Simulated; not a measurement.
# LaSi3Ir (I4mm): from the cell to its phonons, part 2 of 2

Task: relax LaSi3Ir (I4mm), then find its harmonic phonons.

DFT PBEsol, scalar-relativistic, plane waves, PAW; PAW set soft_1.

So far. Step 3 (Relaxing to small forces for the phonons): The largest force component left is 0.48 meV/Å and the pressure is 0.000 GPa, within the tolerances set. The cell now holds 17.76 Å³/atom. The relaxed cell has a = 4.254, c = 9.814 Å (conventional setting).

## (4) Modes at Γ

The zone centre is the only wavevector solved here; it holds the modes that light can see, as far as symmetry allows. No field response is asked, since the mesh shows no gap.

input.yaml reads:

```yaml
crystal:
  lattice:
    - [-2.1271478183, 2.1271478183, 4.907053128]
    - [2.1271478183, -2.1271478183, 4.907053128]
    - [2.1271478183, 2.1271478183, -4.907053128]
  atoms:
    - { symbol: La, position: [-0.0013018727, -0.0013018727, 0.0] }
    - { symbol: Si, position: [0.7623446718, 0.2623446718, 0.5] }
    - { symbol: Si, position: [0.2623446718, 0.7623446718, 0.5] }
    - { symbol: Si, position: [0.4124628442, 0.4124628442, 0.0] }
    - { symbol: Ir, position: [0.6536496851, 0.6536496851, 0.0] }
kpoints:
  mp_grid: { grid: [16, 16, 16] }
hamiltonian:
  xc: pbesol
  pseudopotentials: { kind: paw, paw: { folder: soft_1 }, xc_functional: pbe }
scf:
  occupations: { method: methfessel_paxton, width: 0.2 }
output:
  eigenvalues: true
phonons:
  method: dfpt
```

Launch:

```sh
> dft run input.yaml --threads 8 --pin off --max-ram 15360MiB --backend cpu --events-out ev --progress --plain --runs-dir out
```

Numbers of over 12 decimals in the logs are rounded to 6 here.

The log of the run:

```text
zone centre: on kpoints.mp_grid the ground state, and the responses unless they are solved on pairs of k-points, stand on 621 of the mesh's 4096 k-points, reduced under 4 symmetry operations, with k and −k counted as one. Each operation leaves every solved displacement unchanged or reverses it
[...]
Crystal: 5 atoms, lattice volume = 88.813 Å³
Basis set: ecut = 420 eV, 1713 PW (Γ), exchange–correlation on 80×80×80 points (8 copies of the dense FFT grid, shifted against one another)
Bands: 25, of which v1, the nominal top of the filled ones, is band 20 counted from 1 (19 counted from 0)
Symmetry: 8 space group operations
k-points: 621 of 4096 (irreducible under 4 space group operations, time reversal used)
[...]
SCF iter   1: F=—  HF=-19833.101861 eV  |F-HF|=—  |Δ(HF+E_count)|=         —  Δρ=8.58e-2  dr2=1.38e1  ethr=3.10e-3  ⟨swp⟩=5.9  Hψ=145663  notcnv=0
automatic band count: the SCF goes on with 30 bands, as 25 were too few: they end inside the smearing window of the response
[...]
SCF iter   2: F=—  HF=-19831.493814 eV  |F-HF|=—  |Δ(HF+E_count)|=    1.61e0  S|Δr|=    0.00e0  Δρ=3.77e-2  dr2=2.90e0  ethr=3.10e-3  ⟨swp⟩=2.5  Hψ=38144  notcnv=0  defer=533
[...]
SCF iter  11: F=-19830.972594 eV  HF=-19830.972594 eV  |F-HF|=7.28e-12  |Δ(HF+E_count)|=  7.28e-12  S|Δr|=    0.00e0  Δρ=3.28e-8  dr2=9.28e-13  ethr=1.00e-12  ⟨swp⟩=12.6  Hψ=101186  notcnv=0
SCF 1 converged in 11 iterations: F = -19830.972594 eV  dr2 = 9.28e-13
[...]
DFPT response loops at Γ: preconditioner auto → Kerker (q_TF=auto, 2.389 Å⁻¹) (partly filled bands, converged f_vac=0.000); β = 1.00, the filter's whole step (`scf.mixing.beta` (0.50) is not read by the response loops under this deck's `scf.mixing.preconditioner`; to damp them name `kerker` or `kerker_dos`, under which they read `scf.mixing.beta`, and type it under 1.00, their step now; both keys bind the ground state too); Broyden in place of MSR1
SCF converged after 11 iterations
[...]
Free energy (F): -19830.972594 eV
[...]
Internal energy: -19830.973365 eV  (E = F + TS)
E sigma→0 (E₀):  -19830.972787 eV
Entropy (-TS):   0.000771 eV (0.154 meV/atom)
Fermi energy:    13.612512 eV
[...]
--- Band table (eV; the first three rows and the last of 621) ---
  k-point 0: bands = [... 16 lower, 10.8013, 11.9211, 11.9211, 13.7039, 13.7039, 14.8219, 15.5454, 15.7821, ... 6 higher]
  k-point 1: bands = [... 16 lower, 10.7493, 11.9605, 12.0430, 13.2068, 13.6174, 14.9192, 15.5991, 15.8440, ... 6 higher]
  k-point 2: bands = [... 16 lower, 10.7483, 12.0857, 12.1092, 12.5655, 13.4532, 14.9941, 15.7137, 15.8659, ... 6 higher]
  k-point 620: bands = [... 16 lower, 11.0856, 11.3326, 13.2256, 14.2750, 14.2750, 15.0374, 15.0658, 15.5723, ... 6 higher]
--- Phonons (Γ-DFPT): 9 representative perturbations + reference, on 621 of 4096 k-points (Σ response iterations 29) ---
  k mesh reduced under 4 symmetry operations, with k and −k counted as one. Each operation leaves every solved displacement unchanged or reverses it
  ASR residual: 1.765e-5 → 0.000e0 eV/Å²; symmetrization residual: 8.460e-6 eV/Å²
  ASR residual per site (eV/Å²): 1.56e-5 1.64e-5 1.64e-5 1.76e-5 1.15e-5
  Γ frequencies (cm⁻¹): 0.00 0.00 0.00 116.26 116.26 133.62 167.63 167.63 279.34 279.34 294.20 306.29 380.61 380.61 386.03
  non-analytic LO–TO correction: not included (Born effective charges unavailable; polar crystals: no LO–TO splitting at Γ)
```

Wall time 3.5 min (8 threads of AMD EPYC 7B13 (Zen 3), shared host); peak memory 5.3 GiB.

In the SCF lines HF is the Harris–Foulkes energy and dr2 the Hartree energy of the density residual, in eV; the loop may stop once dr2 is under the threshold and the program's other checks hold. Hψ counts applications of the Hamiltonian.

This step gave:

- sum-rule residual before enforcement: 1.76e-5 eV/Å²
- point group: 4mm
- highest optical mode at the zone centre (no LO-TO term): 386.0 cm⁻¹
- lowest optical zone-centre mode: 116.3 cm⁻¹

Patterns of degenerate modes are one choice out of their space. Modes at Γ, with each element's share of the kinetic energy:

```
mode  frequency (cm⁻¹)  symmetry  La %  Si %  Ir %
   1               0.0  acoustic    33    20    46
   2               0.0  acoustic    33    20    46
   3               0.0  acoustic    33    20    46
   4             116.3         E    55     5    40
   5             116.3         E    55     5    40
   6             133.6        A1    63     4    33
   7             167.6         E     8    88     4
   8             167.6         E     8    88     4
   9             279.3         E     4    96     0
  10             279.3         E     4    96     0
  11             294.2        B1     0   100     0
  12             306.3        A1     3    77    20
  13             380.6         E     0    91     9
  14             380.6         E     0    91     9
  15             386.0        A1     1    98     0
```

Displacements in mode 5 (116.3 cm⁻¹), the largest set to 1:
```
La1 -0.13  1.00  0.00
Si2  0.07  0.16  0.00
Si3 -0.02 -0.53  0.00
Si4 -0.05  0.41  0.00
Ir5  0.10 -0.73  0.00
```

Displacements in mode 11 (294.2 cm⁻¹), the largest set to 1:
```
La1  0.00  0.00  0.00
Si2  0.00  0.00 -1.00
Si3  0.00  0.00  1.00
Si4  0.00  0.00  0.00
Ir5  0.00  0.00  0.00
```

Before it was imposed, the acoustic sum rule was missed by 1.8e-5 eV/Å². Small misses are needed for a sound result but don't prove that mesh and cutoff are converged. The lowest optical mode is real, 116 cm⁻¹.

## (5) Results

| Item | Value |
| --- | --- |
| space group after relaxation (within 0.01 Å) | I4mm |
| volume per atom | 17.8 Å³ |
| electronic character | no gap on this mesh |
| highest optical mode at the zone centre (no LO-TO term) | 386 cm⁻¹ |
| lowest optical zone-centre mode | 116 cm⁻¹ |
| imaginary modes at Γ (the only wavevector solved) | none |

**Reading.** The structure is stable against zone-centre distortions, since no mode there is imaginary; runs at other wavevectors are not part of this account. The optical modes at Γ span 116 to 386 cm⁻¹. The dispersion is not part of this account. The highest mode in this list at Γ, 386.0 cm⁻¹, is mostly motion of Si (98 % of the kinetic energy). With no gap, or one that is small against the smearing, the frequencies hang on the k mesh and the smearing, most of all near Kohn anomalies. Spin-orbit coupling is left out, which can matter for the heavy elements here. The PAW files were made for PBE and serve the other functionals too. These are harmonic frequencies at zero temperature: anharmonic shifts, linewidths and thermal expansion are left out.

[Logs are printed without paths, hosts, clocks, repeated set-up lines and the standing remarks that a program may print on its own settings, such as how far it seeks lower states.]

[Hosts, paths, dates, database ids (printed as entryN), source tags and the programs' standing remarks are cut or masked in the printed files.]
